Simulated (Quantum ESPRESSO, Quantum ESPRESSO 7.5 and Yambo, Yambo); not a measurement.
**How the form of the self-energy moves the gap of TlBr (Pm-3m)**

How much does the gap of TlBr (Pm-3m) depend on the approximation to the self-energy?

Calculated with Quantum ESPRESSO 7.5 and Yambo 5.3.0; PBE and many-body steps on it, plane waves.

## (1) The structure

The structure is cubic, space group Pm-3m (No. 221). Conventional cell: a = 3.980 Å, b = 3.980 Å, c = 3.980 Å, α = 90.00°, β = 90.00°, γ = 90.00°. Nearest to Tl lie 8 Br at 3.45 Å. Br has 8 Tl at 3.45 Å nearest. Farther neighbours and most contacts between anions are not listed.

The cell and positions come from the Crystallography Open Database and are kept as given unless a step says otherwise. Spin-orbit coupling is left out unless a step names it.

## (2) Empty states on the mesh, 4×4×4 mesh, 423 bands

This step: Quantum ESPRESSO 7.5; DFT, PBE, plane waves, norm-conserving pseudopotentials.

The sums over transitions need many empty states on a uniform mesh; this step solves for them.

File pw.in:

```
&control
  calculation = 'nscf'
  prefix = 'x'
  outdir = 'o'
  pseudo_dir = 'pseudo'
/
&system
  ibrav = 0
  nat = 2
  ntyp = 2
  ecutwfc = 76.0
  nbnd = 423
  force_symmorphic = .true.
/
&electrons
  conv_thr = 1e-9
  electron_maxstep = 80
  diago_full_acc = .true.
  diago_thr_init = 5e-6
/
ATOMIC_SPECIES
  Tl 204.38 Tl.upf
  Br 79.904 Br.upf
CELL_PARAMETERS angstrom
  3.9800000000 0.0000000000 0.0000000000
  0.0000000000 3.9800000000 0.0000000000
  0.0000000000 0.0000000000 3.9800000000
ATOMIC_POSITIONS crystal
  Tl 0.0000000000 0.0000000000 0.0000000000
  Br 0.5000000000 0.5000000000 0.5000000000
K_POINTS automatic
  4 4 4 0 0 0
```

The run is started by

```console
$ OMP_NUM_THREADS=1 mpirun -n 8 pw.x -nk 4 -in pw.in > pw.out
```

Output:

```text
Program PWSCF v.7.5 starts

     This program is part of the open-source Quantum ESPRESSO suite
     for quantum simulation of materials; please cite
         "P. Giannozzi et al., J. Phys.:Condens. Matter 21 395502 (2009);
         "P. Giannozzi et al., J. Phys.:Condens. Matter 29 465901 (2017);
         "P. Giannozzi et al., J. Chem. Phys. 152 154105 (2020);
     in publications or presentations arising from this work. More details at

     Atomic positions and unit cell read from directory:
     o/x.save/

     Message from routine setup:
[...]
55.0355  55.1571  55.4642  56.1786  57.0943  57.7847  57.7847  59.0176
     [... 41 further rows ...]
   193.3778 193.5840 194.0394 194.0394 194.0835 194.0835 195.1928 198.3277
   198.3277 198.4755 198.4755 198.5277 198.8349 198.9531 200.5303

          k = 0.0000 0.2500 0.2500 (  4741 PWs)   bands (ev):

     [... further k-points ...]

     highest occupied, lowest unoccupied level (ev):     7.5293    9.3938

     XML data file, pseudopotentials, collected wavefunctions

=------------------------------------------------------------------------------=
   JOB DONE.
=------------------------------------------------------------------------------=
```

Run time: 58 s. Hardware: 8 MPI ranks of Arm Neoverse V2, shared host; peak memory 1.2 GiB; 7.7 min of CPU time.

This step gave:

```yaml
gap: 1.864 eV
k_of_the_valence_top: 0, 0, -0.5
k_of_the_conduction_bottom: 0, 0, -0.5
least_direct_gap: 1.864 eV
k_points_computed: 10
lowest_point_of_the_top_converged_band_above_the_valence_top: 189.0483 eV
```

On this mesh the gap is 1.864 eV.

The density comes from a self-consistent run that is not shown.

## (3) Conversion and set-up

This step: Yambo 5.3.0; conversion and set-up on PBE, plane waves, norm-conserving pseudopotentials.

The states are converted to the many-body program's format and the q mesh is built.

The run is started by

```console
$ (cd o/x.save; p2y > p2y.log; mv SAVE ../..); yambo > setup.log
```

Output:

```text
 Yambo, version 5.3.0

 [02] CORE Variables Setup
 =========================

  [02.01] Unit cells
  ==================

  Cell kind             :  CUB
  Atoms in the cell     :  Tl  Br
  number of Tl atoms    :  1
  number of Br atoms    :  1

  List of atomic masses
  Mass of Tl    :  204.3800
  Mass of Br    :  79.90400

  List of atomic coordinates    : [cc]
  Tl1       :  0.000000  0.000000  0.000000  order 1
  Br1       :  3.760555  3.760555  3.760555  order 2

  Alat factors          :  7.521110  7.521110  7.521110 [a.u.]
  Direct lattice volume :  425.4473 [a.u.]
[...]
IBZ Q-points                                      :  10
 BZ  Q-points                                      :   64

 K/Q-points units:
 rlu = crystal or reduced units; cc = cartesian coordinates; iku = interal k-units

 Q [ 1]         [rlu]:  0.000000  0.000000  0.000000
 Q [ 2]         [rlu]:  0.000000  0.000000  0.250000
 Q [ 3]         [rlu]:  0.000000  0.000000 -0.500000
[...]
Q [ 8]         [rlu]:  0.250000  0.250000 -0.500000
 Q [ 9]         [rlu]:  0.250000 -0.500000 -0.500000
 Q [10]         [rlu]: -0.500000 -0.500000 -0.500000

  [03.01] X indexes
  =================

   [03.01.01] Sigma indexes
   ========================

 [06] Game Over & Game summary
```

## (4) G0W0, Godby-Needs plasmon pole

G0W0 replaces the xc potential by the self-energy, built once from these orbitals. Only a window of levels is corrected, while the sums run over the empty bands that the input names.

This step: G0W0 on PBE, plane waves, norm-conserving pseudopotentials.

File gw2.in:

```
HF_and_locXC
gw0
dyson
ppa
em1d
rim_cut
RandQpts= 1000000
RandGvec= 1 RL
EXXRLvcs= 76 Ry
VXCRLvcs= 304 Ry
Chimod= "HARTREE"
% BndsRnXp
 1 | 184 |
%
NGsBlkXp= 15.5 Ry
% LongDrXp
 1 | 1 | 1 |
%
% GbndRnge
 1 | 184 |
%
DysSolver= "n"
ExtendOut
PPAPntXp= 27.21138 eV
% QPkrange
 3 | 3 | 18 | 21 |
 1 | 1 | 18 | 21 |
%
```

The run is started by

```console
$ OMP_NUM_THREADS=1 mpirun -n 8 yambo -F gw2.in -J gw2 -C gw2 > gw2.log
```

Output:

```text
 Yambo, version 5.3.0

 [02] CORE Variables Setup
 =========================

  [... cell, symmetries and grids as in the set-up ...]

  [02.05] Energies & Occupations
  ==============================

  [X] === General ===
  [X] Electronic Temperature                        :  0.000000  0.000000 [eV K]
  [X] Bosonic    Temperature                        :  0.000000  0.000000 [eV K]
  [X] Finite Temperature mode                       : no
  [X] El. density                                   :  0.60275E+24 [cm-3]
  [X] Fermi Level                                   :  7.529347 [eV]

  [X] === Gaps and Widths ===
  [X] Conduction Band Min                           :  1.864470 [eV]
  [X] Valence Band Max                              :  0.000000 [eV]
  [X] Filled Bands                                  :  19
  [X] Empty Bands                                   :    20   423
  [X] Direct Gap                                    :  1.864470 [eV]
  [X] Direct Gap localized at k                     :  3
  [X] Indirect Gap                                  :  1.864470 [eV]
  [X] Indirect Gap between kpts                     :  3  3
  [X] Last valence band width                       :  1.916832 [eV]
  [X] 1st conduction band width                     :  5.155642 [eV]

 [03] Transferred momenta grid and indexing
 ==========================================

 IBZ Q-points                                      :  10
 BZ  Q-points                                      :   64

 K/Q-points units:
 rlu = crystal or reduced units; cc = cartesian coordinates; iku = interal k-units

 Q [ 1]         [rlu]:  0.000000  0.000000  0.000000
 Q [ 2]         [rlu]:  0.000000  0.000000  0.250000
 Q [ 3]         [rlu]:  0.000000  0.000000 -0.500000
 Q [ 4]         [rlu]:  0.000000  0.250000  0.250000
 Q [ 5]         [rlu]:  0.000000  0.250000 -0.500000
 Q [ 6]         [rlu]:  0.000000 -0.500000 -0.500000
 Q [ 7]         [rlu]:  0.250000  0.250000  0.250000
 Q [ 8]         [rlu]:  0.250000  0.250000 -0.500000
 Q [ 9]         [rlu]:  0.250000 -0.500000 -0.500000
 Q [10]         [rlu]: -0.500000 -0.500000 -0.500000

 [04] Coloumb potential Random Integration (RIM)
 ===============================================

  [04.01] RIM initialization
  ==========================

  * Diagonal components only detected *

  8 x (sBL volume)        :  0.072879 [a.u.]
  sBZ random points       :  1000000
  Points outside the sBZ  :   7992674
  RL volume               :  0.583034 [a.u.]
  Integrated volume       :  0.583568 [a.u.]

  [04.02] RIM integrals
  =====================

  Gamma point sphere radius             :  0.075768 [a.u.]
  Points outside the sphere             :   799758
  [Int_sBZ(q=0) 1/q^2]*(Vol_sBZ)^(-1/3) =:  7.677921
                                 should be <:  7.795600

  Summary of Coulomb integrals for non-metallic bands |Q|[au] RIM/Bare

  Q [1] 0.100000E-4 0.984904 * Q [2] 0.208852 1.050352
  Q [4] 0.295361 1.048056 * Q [7] 0.361742 1.034451
  Q [3] 0.417703 1.019613 * Q [5] 0.467007 1.017752
  Q [8] 0.511580 1.015471 * Q [6] 0.590722 1.012155
  Q [9] 0.626555 1.010963 * Q [10] 0.723483 1.008585

 [WARNING] [Xp] User bands 1-184 break level degeneracy

 [05] Dipoles
 ============

  [05.01] Setup: observables and procedures
  =========================================

 [06] Dynamic Dielectric Matrix (PPA)
 ====================================

 [SLK-Inversion]  Pools        :  2
 [SLK-Inversion]  BLACS grid   :  2  2

 [WR./gw2//ndb.pp]---------------------------------------------------------------
  Brillouin Zone Q/K grids (IBZ/BZ)                :   10   64   10   64
  RL vectors                                       :   6031 [WF]
  Coulomb cutoff potential                         : none
  Electronic Temperature                           :  0.000000 [K]
  Bosonic    Temperature                           :  0.000000 [K]
  PPA    diel. fun.  energies                      : Perdew, Burke & Ernzerhof(X)+Perdew, Burke & Ernzerhof(C)
  wavefunctions                                    : Perdew, Burke & Ernzerhof(X)+Perdew, Burke & Ernzerhof(C)
  Global Gauge                                     : length
  X matrix size                                    :   485
  X band range                                     :    1  184
  X e/h energy range                               : -1.000000 -1.000000 [eV]
  X Time ordering                                  : R
  X Hxc Kernel                                     : HARTREE
  X Drude frequency                                :  0.000000  0.000000
  X poles                                          :  100.0000 [o/o]
  RL vectors in the sum                            :   6031
  [r,Vnl] included                                 : yes
  Field direction                                  :  0.577350E-5  0.577350E-5  0.577350E-5
  BZ energy Double Grid                            : no
  BZ energy DbGd points                            : 0
  BZ Q point size factor                           : -1.000000
  X Optical Averaged directions                    : none

 [07] Local Exchange-Correlation + Non-Local Fock
 ================================================

 [VXC] Plane waves :   38089
 [EXS] Plane waves :   4801

 QP @ state[ 1 ] K range:  1  1
 QP @ state[ 1 ] b range:  18  21
 QP @ state[ 2 ] K range:  3  3
 QP @ state[ 2 ] b range:  18  21

 [xc] Functional : Perdew, Burke & Ernzerhof(X)+Perdew, Burke & Ernzerhof(C)
 [xc] LIBXC used to calculate xc functional
  PP Number of Atomic Species                      :  2
  NLCC RL compoments                               :   38089
  PP Number of Atomic Species                      :  2
  NLCC RL compoments                               :   38089

 [xc] E_xc :  -27.31938 [Ha]
      E_xc :  -54.63876 [Ry]

  Local XC kind (lXC) : Perdew, Burke & Ernzerhof(X)+Perdew, Burke & Ernzerhof(C)
  Non-Local XC kind (nlXC) : Hartree-Fock

  Corrections @ K [1] :  [eV]
 <18|nlXC|18> = -18.77180  0.46180E-17 <18|lXC|18> = -13.88547  0.23602E-16
 <19|nlXC|19> = -18.77189 -0.12616E-16 <19|lXC|19> = -13.88547  0.47204E-16
 <20|nlXC|20> = -4.239407 -0.71376E-18 <20|lXC|20> = -8.545528  0.000000
 <21|nlXC|21> = -4.239407  0.17141E-17 <21|lXC|21> = -8.545528  0.28323E-15

  Corrections @ K [3] :  [eV]
 <18|nlXC|18> = -19.69449 -0.46031E-17 <18|lXC|18> = -14.77905  0.37763E-15
 <19|nlXC|19> = -18.25607  0.29624E-17 <19|lXC|19> = -14.94127  0.14161E-15
 <20|nlXC|20> = -6.219972 -0.30024E-17 <20|lXC|20> = -9.447301 -0.94408E-16
 <21|nlXC|21> = -5.552751  0.30155E-18 <21|lXC|21> = -10.01644  0.94408E-16

 [08] Dyson equation: Newton solver
 ==================================

  [08.01] G0W0 (W PPA)
  ====================

  [  GW  ] Bands range     :    1  184
  [GW/PPA] G damping       :  0.100000 [eV]

  QP @ state[ 1 ] K range:  1  1
  QP @ state[ 1 ] b range:  18  21
  QP @ state[ 2 ] K range:  3  3
  QP @ state[ 2 ] b range:  18  21

   Sc/G bands                                       :    1  184
   Sc/G damping                                     :  0.100000 ev
   Sc bands terminator                              : no
   Sx RL components                                 :   4801

   QP @ state[ 1 ] K range                          :  1  1
   QP @ state[ 1 ] b range                          :  18  21
   QP @ state[ 2 ] K range                          :  3  3
   QP @ state[ 2 ] b range                          :  18  21
   GF energies kind                                 : Perdew, Burke & Ernzerhof(X)+Perdew, Burke & Ernzerhof(C)
   GF WF`s kind                                     : Perdew, Burke & Ernzerhof(X)+Perdew, Burke & Ernzerhof(C)
   Xs energies kind                                 : Perdew, Burke & Ernzerhof(X)+Perdew, Burke & Ernzerhof(C)
   Xs WF`s kind                                     : Perdew, Burke & Ernzerhof(X)+Perdew, Burke & Ernzerhof(C)

 [11] Game Over & Game summary
```

Numbers from this step:

```
G0W0 gap on the points computed              : 3.472 eV
starting gap on the mesh                     : 1.864 eV
k of the valence top                         : 0, 0, -0.5
k of the conduction bottom                   : 0, 0, -0.5
least direct G0W0 gap on the computed points : 3.472 eV
Z at the valence top                         : 0.8086
Z at the conduction bottom                   : 0.8330
```

The gap on the mesh goes from 1.86 eV to 3.47 eV, a correction of +1.61 eV.

[end of part 1 of 2]

[Paths, hosts, dates, memory and timing lines, banners, echoed tables and standing remarks are left out of the program output.]

[Logs are printed without paths, hosts, clocks, repeated set-up lines and the standing remarks that a program may print on its own settings, such as how far it seeks lower states.]

[Runs of the session that timed out or met a known fault of the program may be left out.]

[Hosts, paths, dates, database ids (printed as entryN), source tags and the programs' standing remarks are cut or masked in the printed files.]
